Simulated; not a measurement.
Entries from a set of simulations; values are calculated unless marked as measured.

### Glassy Na2Si4O9 (165 atoms): from LDA to hybrid functionals

The cell holds 165 atoms: 22 Na, 99 O and 44 Si. Cell: a = 13.239 Å, b = 13.239 Å, c = 13.239 Å, α = 90.0°, β = 90.0°, γ = 90.0°. 165 atoms (22 Na, 99 O, 44 Si) placed at random at 2.38 g/cm^3, melted at 4500 K for 20 ps at fixed volume with the Morse and Coulomb pair potential with partial charges (Pedone, Malavasi, Menziani, Cormack and Segre, J. Phys. Chem. B 110, 11780 (2006)). Quenched from 4500 K to 300 K at 20 K/ps and fixed volume, held 5 ps. The density is a measured one.

- method: Kohn-Sham DFT, PBE, PAW (set soft_2), plane waves (and 6 further levels or steps)
- program: unnamed code
- settings of one run: cutoff 420 eV, 1×1×1 k-mesh, Fermi-Dirac occupations, smearing width 0.025 eV, threads 6, repeats 1×1×1, PAW set soft 2
- cost: 8 runs, 6.5 min in all on 1 × NVIDIA H100 80GB HBM3 with 6 threads of AMD EPYC 7R13 (Zen 3), shared host (the runs of this entry)
- notes: One k-point samples the zone, so gaps and level spacings can miss the band edges. The program’s warnings: xc potential rough in thin density. Between filled and empty levels lie 2.55 eV (at Γ alone); a semilocal functional tends to put such gaps too low. In a disordered cell it changes from sample to sample, and tail or defect levels can set it. The pressure of 5.3 GPa is that of one thermal frame, in which the classical model’s bond lengths enter as well as the volume, without the kinetic term.
- free energy per atom: -709.1741 eV/atom
- pressure: 5.25 GPa
- r.m.s. force component: 1.349 eV/Å
- spacing of highest filled and lowest empty level: 2.552 eV
- wall time of the 8 DFT runs: 6.5 min

In order of size, the gap is 2.42 eV (LDA), 2.54 eV (PBEsol), 2.55 eV (PBE), 3.10 eV (r2SCAN), 4.11 eV (HSE06), 4.43 eV (B3LYP) and 4.87 eV (PBE0). Among the changes of functional, dispersion, potentials or spin set against this reference, functional PBE0 moves the forces most, by 172 meV/Å r.m.s. (13 %).

[Hosts, paths, dates, database ids (printed as entryN), source tags and the programs' standing remarks are cut or masked in the printed files.]
